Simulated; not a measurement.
# MgO (Fm-3m): Zr_Mg, q = +2, part 2 of 2

One charge state (+2) of a substitutional impurity in MgO (Fm-3m), run in a cell of 54 host atoms with 1 Mg taken out and 1 Zr put in.

Plane-wave PAW DFT, r2SCAN; relaxation and single points of a defect supercell at fixed charge in a uniform background.

So far: Starting point; Geometry, r2SCAN.

### 3. Single point on the relaxed structure

Level of this step: plane-wave PAW DFT, r2SCAN; single point of a charged defect supercell on the structure relaxed with r2SCAN; PAW set soft_1.

The relaxed structure is kept and the sampling changed to a 2×2×2 shifted mesh. This run also reports how far each state near the gap is spread.

The sampling is now a 2×2×2 shifted mesh.

qp2.point/input.yaml

```yaml
crystal:
  checkpoint: "../qp2.relax.run"
  host: checkpoint
total_charge: 2
basis:
  ecutwfc: 500
  xc_grid: 2
hamiltonian:
  xc: r2scan
  pseudopotentials: { kind: paw, paw: { folder: soft_1 } }
kpoints:
  mp_grid: { grid: [2, 2, 2], shift: [0.5, 0.5, 0.5] }
scf:
  occupations: { method: fermi_dirac, width: 0.01 }
  max_iter: 100
output:
  forces: true
  eigenvalues: true
  charged_corrections:
    epsilon: 3.24
    static_epsilon: 10.37
    defect_position: [0.666667, 0.666667, 0.333333]
  eigenstates: { localisation: true }
  populations: true
checkpoint:
  read: "../qp2.relax.run"
  write: "../qp2.point.run"
  compress: false
  write_wavefunctions: false
  write_every: 100000
```

The run is started by

```sh
dft run input.yaml --threads 4 --pin off --max-ram 7536MiB --backend cpu --events-out ev --progress --plain --runs-dir out
```

Numbers of over 12 decimals in the logs are rounded to 6 here.

The program printed:

```text
[...]
Warning: at least one further symmetry operation maps every atom of the structure, as the run holds it, onto an atom to within 2.61e-5 (fractional), and is not used: no operation is sought that the atoms, as the run holds them, miss by more than 2.00e-5, [...]
crystal.checkpoint: the structure is that of <dir>, a `relax` run, at its step 6: its result, under r2scan at a charge of 2 e; 54 atoms read, 0 with a starting moment; crystal.structure_sha256 for this input is
[...]
Crystal: 54 atoms, lattice volume = 502.776 Å³
Basis set: ecut = 500 eV, 12675 PW (Γ), exchange–correlation on 144×144×144 points (8 copies of the dense FFT grid, shifted against one another)
Bands: 270, of which v1, the nominal top of the filled ones, is band 216 counted from 1 (215 counted from 0)
Symmetry: 1 space group operations
[...]
k-points: 4 of 8 (time reversal used)
[...]
SCF iter   7: F=-69745.728736 eV  HF=-69745.728736 eV  |F-HF|=3.39e-9  |Δ(HF+E_count)|=   1.48e-8  Δρ=1.78e-6  dr2=9.32e-9  dr2_τ=1.14e-9  ethr=2.31e-11  ⟨swp⟩=7.8  Hψ=3701  notcnv=0
SCF 1 converged in 7 iterations: F = -69745.728736 eV  dr2 = 9.32e-9
[...]
SCF converged after 7 iterations
Free energy (F): -69745.728736 eV
[...]
Internal energy: -69745.728736 eV  (E = F + TS)
E sigma→0 (E₀):  -69745.728736 eV
Fermi energy:    10.661675 eV
[...]
--- Forces (eV/Å), atoms counted from 1 ---
  atom   1  Mg     0.00124077     0.00135564    -0.01977707
  atom   2  O      0.00627519     0.00590538     0.00138414
  [... 10 atoms left out ...]
  atom  13  Mg     0.00523329     0.00043437    -0.00510723
  [... 14 atoms left out ...]
  atom  28  O     -0.02237499    -0.02211949    -0.06645415
  [... 3 atoms left out ...]
  atom  32  O     -0.02500693    -0.06586390    -0.02289839
  [... 1 atom left out ...]
  atom  34  O      0.06669480     0.02580986     0.02290165
  [... 2 atoms left out ...]
  atom  37  Mg    -0.00019815     0.00530775    -0.00552729
  [... 6 atoms left out ...]
  atom  44  O     -0.06617364    -0.02475124    -0.02287608
  [... 1 atom left out ...]
  atom  46  O      0.02517003     0.06727365     0.02270340
  [... 2 atoms left out ...]
  atom  49  Mg     0.01369337     0.01373874    -0.00023351
  atom  50  O      0.02224529     0.02301867     0.06642493
  atom  51  Zr    -0.00045951    -0.00002166     0.00028254
  [... 3 atoms left out ...]
  max |Σ_I F_I| component: 1.62e-2 eV/Å
--- Charged-cell corrections in eV (Makov–Payne, q = +2.000 e, ε = 3.240 of the electrons, 10.370 with the ions) ---
[...]
E_corr1          = +3.228629  (monopole, q²α_M/2εL)
  F Makov-Payne    = n/a  (the rows are of the electrons' constant alone; dft place-levels tells what screens the charge)
[...]
--- Band table (eV) ---
[...]
[... further k-points left out ...]
--- Löwdin populations: 54 sites ---
  site symbol       q [e]
     0     Mg      8.4275
     1      O      7.4166
  [... 10 atoms left out ...]
    12     Mg      8.4198
  [... 14 atoms left out ...]
    27      O      7.1714
  [... 3 atoms left out ...]
    31      O      7.1714
  [... 1 atom left out ...]
    33      O      7.1714
  [... 2 atoms left out ...]
    36     Mg      8.4198
  [... 6 atoms left out ...]
    43      O      7.1714
  [... 1 atom left out ...]
    45      O      7.1714
  [... 2 atoms left out ...]
    48     Mg      8.4200
    49      O      7.1714
    50     Zr     10.7108
  [... 3 atoms left out ...]
  spilling = 0.008079 (of n_electrons = 432.000000)
```

It took 60 s on 4 threads of Arm Neoverse V1, shared host; peak memory 3.4 GiB.

In the SCF lines HF is the Harris–Foulkes energy and dr2 the Hartree energy of the density residual, in eV; the loop may stop once dr2 is under the threshold and the program's other checks hold. Hψ counts applications of the Hamiltonian.

Under r2SCAN at a 2×2×2 shifted mesh the largest force component on this structure is 0.07 eV/Å.

From eigenstates.tsv, first k-point; energies on the run's zero. The participation number counts the atoms that a state is spread over, of 54; bands count from 0.

| spin | band | energy (eV) | occupation | participation | largest share on | share |
| --- | --- | --- | --- | --- | --- | --- |
| both | 210 | 7.625 | 2.00 | 20.5 | O30 | 0.06 |
| both | 211 | 7.677 | 2.00 | 24.1 | O6 | 0.07 |
| both | 212 | 7.764 | 2.00 | 22.0 | O24 | 0.08 |
| both | 213 | 7.764 | 2.00 | 22.0 | O12 | 0.08 |
| both | 214 | 8.042 | 2.00 | 25.3 | O6 | 0.06 |
| both | 215 | 8.042 | 2.00 | 25.3 | O6 | 0.06 |
| both | 216 | 13.286 | 0.00 | 2.6 | Zr51 | 0.61 |
| both | 217 | 13.296 | 0.00 | 2.6 | Zr51 | 0.61 |
| both | 218 | 13.296 | 0.00 | 2.6 | Zr51 | 0.61 |
| both | 219 | 14.276 | 0.00 | 53.3 | O28 | 0.02 |
| both | 220 | 16.221 | 0.00 | 52.8 | O28 | 0.02 |

Under r2SCAN at the first k-point of a 2×2×2 shifted mesh, the highest filled state is spread over 25 of 54 atoms, and the lowest empty one, 5.24 eV above it, is spread over 3 of 54 atoms.

Löwdin populations of the atoms near the centre, and their excess over far atoms of the same element, which can also hold differences between inequivalent host sites (the log counts sites from 0):

| atom | distance from the centre (Å) | electrons | excess |
| --- | --- | --- | --- |
| Zr51 | 0.00 | 10.711 | - |
| O32 | 2.08 | 7.171 | -0.246 |
| O44 | 2.08 | 7.171 | -0.246 |
| O50 | 2.09 | 7.171 | -0.246 |
| O28 | 2.09 | 7.171 | -0.246 |
| O34 | 2.09 | 7.171 | -0.246 |
| O46 | 2.09 | 7.171 | -0.246 |
| Mg49 | 3.05 | 8.420 | -0.010 |

From the caveats of place-levels on the r2SCAN run of this state at a 2×2×2 shifted mesh, each cut to its opening words:

- charge +2: it parts from the run at its places by a charge that spreads by about 1.5 Å along one vector (1.3 Å or more is wide), by its potential at epsilon 3.24, taken [...]
- charge +2: its alignment with the host at atomic sites is doubtful: the cell is too small to show whether the defect's potential has decayed: take a larger one

### 4. What came out

- charge: +2
- total moment: none, the run has no spin polarisation
- energy gained in the first finished relaxation of this state as set up: 1.76 eV, from the randomly displaced start
- largest displacement from the ideal sites: 0.08 Å
- neighbours of Zr51: O 2.09, O 2.09, O 2.09, O 2.09, O 2.09, O 2.09 Å
- move of Zr51 off its site: 0.00 Å
- highest filled state at the first k-point: spread over 25 of 54 atoms
- lowest empty state at the first k-point: 5.24 eV above it, spread over 3 of 54 atoms

**Reading.** At charge +2 the cell relaxes by 1.76 eV from its start (a figure that depends in part on that start) in its first finished relaxation; after the last one (r2SCAN) atoms stand up to 0.08 Å from the ideal sites; at the first k-point the highest filled state is spread over 25 of 54 atoms and the lowest empty one lies 5.24 eV above it. place-levels (r2SCAN) holds charge +2 at 0 μB, and puts (+2/+1) at 4.15 eV above the valence top, with a gap of 5.68 eV. The energy fell by 1.762 eV from the randomly displaced start; against the sites as typed, Mg33 ends farthest off, by 0.08 Å, once the mean shift is taken out. Against a neutral run at the same places, place-levels reads the difference in charge as wide (1.50 Å where it is widest against the cell, wide from 1.26 Å); the carrier so read can be that of either run. Limits: the images are only 8.9 Å apart; r2SCAN makes the gap too small and tends to spread out bound carriers.

[Logs are printed without paths, hosts, clocks, repeated set-up lines and the standing remarks that a program may print on its own settings, such as how far it seeks lower states.]

[Hosts, paths, dates, database ids (printed as entryN), source tags and the programs' standing remarks are cut or masked in the printed files.]

[A defect's name tells the site on which it was built; relaxed atoms can leave that site.]

[For some hosts the program warned that the k-mesh of the response run may be too coarse for force constants and the static dielectric constant; such warnings are not shown here.]
